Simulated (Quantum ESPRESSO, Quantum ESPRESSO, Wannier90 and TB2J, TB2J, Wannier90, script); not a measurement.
# Fe2Si: a test of exchange couplings that could not be completed

Aim: exchange couplings of Fe2Si from a Wannier model, and a test of them on the energies of other orders.

Main program and level: Quantum ESPRESSO, Wannier90 and TB2J; PBE, plane waves, collinear spins.

Most raw output is cut from this account.

### Step 1. Set-up

The structure is tetragonal, space group I4/mmm (No. 139). The conventional cell has a = 2.695 Å, b = 2.695 Å, c = 8.905 Å, α = 90.00°, β = 90.00°, γ = 90.00°. Nearest to Fe lie 4 Si at 2.38 Å and 4 Fe at 2.49 Å. Si has 8 Fe at 2.38 Å nearest. Farther neighbours are not listed.

Structure file:

```cif
data_structure
_symmetry_space_group_name_H-M 'I4/mmm'
_symmetry_Int_Tables_number 139
_cell_length_a 2.6950
_cell_length_b 2.6950
_cell_length_c 8.9051
_cell_angle_alpha 90.000
_cell_angle_beta 90.000
_cell_angle_gamma 90.000
_cell_volume 64.68
loop_
_atom_site_label
_atom_site_type_symbol
_atom_site_symmetry_multiplicity
_atom_site_Wyckoff_symbol
_atom_site_fract_x
_atom_site_fract_y
_atom_site_fract_z
_atom_site_occupancy
Fe1 Fe 4 e 0.00000 0.00000 0.33963 1
Si1 Si 2 a 0.00000 0.00000 0.00000 1
```

The cell is taken from the Materials Project. The cell comes from a database of computed structures and need not be a phase that has been made.

### Step 2. Collinear state

Isotropic couplings come from the two spin channels of a collinear state, so this run has no spin–orbit coupling. It also sets the energy scale for the windows.

Starting order: parallel moments.

scf.in

```
&control
  calculation = 'scf', prefix = 'w', outdir = './tmp', pseudo_dir = './pseudo'
/
&system
  ibrav = 0, nat = 3, ntyp = 2
  ecutwfc = 68
  occupations = 'smearing', smearing = 'fd', degauss = 0.003675
  nbnd = 33
  nspin = 2
  starting_magnetization(1) = 0.262
/
&electrons
  conv_thr = 1e-09, mixing_beta = 0.4, mixing_mode = 'plain', electron_maxstep = 100
/
CELL_PARAMETERS angstrom
 -1.34748400 1.34748400 4.45256800
 1.34748400 -1.34748400 4.45256800
 1.34748400 1.34748400 -4.45256800
ATOMIC_SPECIES
 Fe 1.0 Fe.upf
 Si 1.0 Si.upf
ATOMIC_POSITIONS crystal
 Fe 0.33963200 0.33963200 0.00000000
 Fe 0.66036800 0.66036800 0.00000000
 Si 0.00000000 0.00000000 0.00000000
K_POINTS automatic
 9 9 9 0 0 0
```

The run is started by

```console
OMP_NUM_THREADS=1 mpirun -n 4 pw.x -nk 4 -in scf.in > scf.out
```

Wall time 1.9 min (4 MPI ranks of Arm Neoverse V2, shared host); 7.6 min of CPU time.

This step gave:

```
Fermi energy           : 18.16 eV
magnetization          : 2.57 μB
absolute magnetization : 2.96 μB
```

Spin moment in the sphere by atom:

```
atom  spin moment in the sphere (μB)
 Fe1                            1.36
 Fe2                            1.36
 Si3                           -0.07
```

The run ends ferromagnetic, in the typed pattern.

### Step 3. States on the Wannier mesh

This interface needs every point of a uniform mesh, without symmetry, and many empty states for the outer window.

nscf.in

```
&control
  calculation = 'nscf', prefix = 'w', outdir = './tmp', pseudo_dir = './pseudo', verbosity = 'low'
/
&system
  ibrav = 0, nat = 3, ntyp = 2
  ecutwfc = 68
  occupations = 'smearing', smearing = 'fd', degauss = 0.003675
  nbnd = 54
  nspin = 2
  starting_magnetization(1) = 0.262
  nosym = .true., noinv = .true.
/
&electrons
  conv_thr = 1e-09, mixing_beta = 0.4, mixing_mode = 'plain', electron_maxstep = 100, diago_full_acc = .true.
/
CELL_PARAMETERS angstrom
 -1.34748400 1.34748400 4.45256800
 1.34748400 -1.34748400 4.45256800
 1.34748400 1.34748400 -4.45256800
ATOMIC_SPECIES
 Fe 1.0 Fe.upf
 Si 1.0 Si.upf
ATOMIC_POSITIONS crystal
 Fe 0.33963200 0.33963200 0.00000000
 Fe 0.66036800 0.66036800 0.00000000
 Si 0.00000000 0.00000000 0.00000000
K_POINTS crystal
216
 0.0000000000 0.0000000000 0.0000000000 0.00462963
 0.0000000000 0.0000000000 0.1666666667 0.00462963
 0.0000000000 0.0000000000 0.3333333333 0.00462963
 ... (the rest of the uniform mesh)
```

The run is started by

```console
OMP_NUM_THREADS=1 mpirun -n 4 pw.x -nk 4 -in nscf.in > nscf.out
```

It took 4.5 min on 4 MPI ranks; 18 min of CPU time.

### Step 4. The interface to Wannier90, spin up

Overlaps and projections are written for Wannier90; the same call with spin_component = 'down' serves the other channel.

pw2wan.in

```
&inputpp
  outdir = './tmp', prefix = 'w', seedname = 'w_up'
  write_mmn = .true., write_amn = .true., spin_component = 'up'
/
```

The run is started by

```console
OMP_NUM_THREADS=1 mpirun -n 4 pw2wannier90.x -in pw2wan.in > pw2wannier90_up.out
```

It took 45 s on 4 MPI ranks; 3 min of CPU time.

### Step 5. Wannier90, spin up

The subspace is chosen for smoothness across the zone with the frozen states kept; with no localisation steps the functions are the projections of the trial orbitals on that subspace.

w_up.win

```
num_wann = 22
num_bands = 46
exclude_bands = 1-8
dis_win_max = 64.01
dis_froz_max = 20.16
dis_num_iter = 100
dis_conv_tol = 1e-7
dis_mix_ratio = 0.8
num_iter = 0
conv_tol = 1e-6
conv_window = 4
num_print_cycles = 50
guiding_centres = true
write_hr = true
write_xyz = true
begin projections
f=0.339632,0.339632,0.000000:s;p;d
f=0.660368,0.660368,0.000000:s;p;d
f=0.000000,0.000000,0.000000:s;p
end projections
begin unit_cell_cart
ang
 -1.34748400 1.34748400 4.45256800
 1.34748400 -1.34748400 4.45256800
 1.34748400 1.34748400 -4.45256800
end unit_cell_cart
begin atoms_frac
Fe 0.33963200 0.33963200 0.00000000
Fe 0.66036800 0.66036800 0.00000000
Si 0.00000000 0.00000000 0.00000000
end atoms_frac
mp_grid = 6 6 6
begin kpoints
 0.0000000000 0.0000000000 0.0000000000
 0.0000000000 0.0000000000 0.1666666667
 0.0000000000 0.0000000000 0.3333333333
 ... (the rest of the uniform mesh)
end kpoints
```

The run is started by

```console
OMP_NUM_THREADS=1 mpirun -n 4 wannier90.x w_up > wannier90_up.out
```

Wannier90's subspace iteration was stopped at its cap, which is common practice; the check of the interpolation is the first test of the model.

Numbers from this step:

```
gauge-invariant spread : 13.42 Å²
diagonal spread        : 0.002274 Å²
off-diagonal spread    : 10.67 Å²
total spread           : 24.09 Å²
```

Interpolated by postw90 (geninterp) along a path through the zone, the model misses the run's bands near the Fermi energy by 10 meV r.m.s. (83 meV at most).

### Step 6. Wannier90, spin down

w_dn.win is the same file as w_up.win; the overlaps are those of the other spin channel.

The run is started by

```console
OMP_NUM_THREADS=1 mpirun -n 4 wannier90.x w_dn > wannier90_dn.out
```

Wannier90's subspace iteration was stopped at its cap, which is common practice; the check of the interpolation is the first test of the model.

This step gave:

| Item | Value |
| --- | --- |
| gauge-invariant spread | 13.66 Å² |
| diagonal spread | 0.002301 Å² |
| off-diagonal spread | 10.89 Å² |
| total spread | 24.55 Å² |

Interpolated by postw90 (geninterp) along a path through the zone, the model misses the run's bands near the Fermi energy by 5.2 meV r.m.s. (26 meV at most).

### Step 7. Couplings by TB2J

The run is started by

```console
OMP_NUM_THREADS=1 wann2J.py --posfile POSCAR --efermi 18.1554 --kmesh 11 11 11 --elements Fe --prefix_up w_up --prefix_down w_dn --emin -14.1 --nz 60 --rcut 8 --np 1 --output_path TB2J_results > tb2j.out
```

Hardware: 1 MPI rank.

The first shells as TB2J gives them (meV; mean, least and largest), not tested:

```
 pair  distance (Å)  pairs   mean  least  largest
Fe-Fe         2.486      8   8.31   8.31     8.31
Fe-Fe         2.695      8   1.75   1.75     1.75
Fe-Fe         2.856      2   13.1   13.1     13.1
Fe-Fe         3.811      8  -1.47  -1.47    -1.47
Fe-Fe         3.927      8  -1.58  -1.58    -1.58
```

### Step 8. Order ferro ++

order.in

```
&control
  calculation = 'scf', prefix = 'w', outdir = './tmp', pseudo_dir = './pseudo'
/
&system
  ibrav = 0, nat = 3, ntyp = 2
  ecutwfc = 68
  occupations = 'smearing', smearing = 'fd', degauss = 0.003675
  nspin = 2
  starting_magnetization(1) = 0.262
/
&electrons
  conv_thr = 1e-07, mixing_beta = 0.25, mixing_mode = 'local-TF', electron_maxstep = 100
/
CELL_PARAMETERS angstrom
 -1.34748400 1.34748400 4.45256800
 1.34748400 -1.34748400 4.45256800
 1.34748400 1.34748400 -4.45256800
ATOMIC_SPECIES
 Fe 1.0 Fe.upf
 Si 1.0 Si.upf
ATOMIC_POSITIONS crystal
 Fe 0.33963200 0.33963200 0.00000000
 Fe 0.66036800 0.66036800 0.00000000
 Si 0.00000000 0.00000000 0.00000000
K_POINTS automatic
 15 15 15 0 0 0
```

The run is started by

```console
OMP_NUM_THREADS=1 mpirun -n 4 pw.x -nk 4 -in order.in > order.out
```

Wall time 4.9 min (4 MPI ranks); 20 min of CPU time.

The run ends ferromagnetic, with a largest moment of 1.35 μB and 0.000 eV an atom from the first run.

### Step 9. Order antiferro q=(1/2,1/2,1/2) +−+−

order.in

```
&control
  calculation = 'scf', prefix = 'w', outdir = './tmp', pseudo_dir = './pseudo'
/
&system
  ibrav = 0, nat = 6, ntyp = 3
  ecutwfc = 68
  occupations = 'smearing', smearing = 'fd', degauss = 0.003675
  nspin = 2
  starting_magnetization(1) = 0.262
  starting_magnetization(2) = -0.262
/
&electrons
  conv_thr = 1e-07, mixing_beta = 0.25, mixing_mode = 'local-TF', electron_maxstep = 100
/
CELL_PARAMETERS angstrom
 -2.69496800 2.69496800 8.90513600
 0.00000000 0.00000000 8.90513600
 0.00000000 2.69496800 0.00000000
ATOMIC_SPECIES
 Fe1 1.0 Fe.upf
 Fe2 1.0 Fe.upf
 Si 1.0 Si.upf
ATOMIC_POSITIONS crystal
 Fe1 0.00000000 0.33963200 0.00000000
 Fe2 0.50000000 0.33963200 0.00000000
 Fe1 0.00000000 0.66036800 0.00000000
 Fe2 0.50000000 0.66036800 0.00000000
 Si 0.00000000 0.00000000 0.00000000
 Si 0.50000000 0.00000000 0.00000000
K_POINTS automatic
 15 15 15 0 0 0
```

Run time: 34 min. Hardware: 4 MPI ranks.

The run was cut off at its time limit.

### Step 10. Order antiferro +−

order.in

```
&control
  calculation = 'scf', prefix = 'w', outdir = './tmp', pseudo_dir = './pseudo'
/
&system
  ibrav = 0, nat = 3, ntyp = 3
  ecutwfc = 68
  occupations = 'smearing', smearing = 'fd', degauss = 0.003675
  nspin = 2
  starting_magnetization(1) = 0.262
  starting_magnetization(2) = -0.262
/
&electrons
  conv_thr = 1e-07, mixing_beta = 0.25, mixing_mode = 'local-TF', electron_maxstep = 100
/
CELL_PARAMETERS angstrom
 -1.34748400 1.34748400 4.45256800
 1.34748400 -1.34748400 4.45256800
 1.34748400 1.34748400 -4.45256800
ATOMIC_SPECIES
 Fe1 1.0 Fe.upf
 Fe2 1.0 Fe.upf
 Si 1.0 Si.upf
ATOMIC_POSITIONS crystal
 Fe1 0.33963200 0.33963200 0.00000000
 Fe2 0.66036800 0.66036800 0.00000000
 Si 0.00000000 0.00000000 0.00000000
K_POINTS automatic
 15 15 15 0 0 0
```

Run time: 12 min. Hardware: 4 MPI ranks.

The run ends non-magnetic, with a largest moment of 0.01 μB and 0.089 eV an atom from the first run.

### Step 11. Summary of results

| Quantity | Value |
| --- | --- |
| test of the couplings | not completed |

No other order kept its typed signs at an energy within 1 eV a magnetic atom, so there is no difference of energies to predict.

[Logs and program files are shortened in this print: banners, set-up blocks, solver, clock and traceback lines can be left out without a mark of their own.]

[Logs are printed without paths, hosts, clocks, repeated set-up lines and the standing remarks that a program may print on its own settings, such as how far it seeks lower states.]

[Hosts, paths, dates, database ids (printed as entryN), source tags and the programs' standing remarks are cut or masked in the printed files.]

[Where a cell is said to come from a database of computed structures, the database is the Materials Project.]

[Lattice constants of own cells that a recipe calls measured were typed without a cited source.]

[This study's Quantum ESPRESSO runs used version 7.5.]
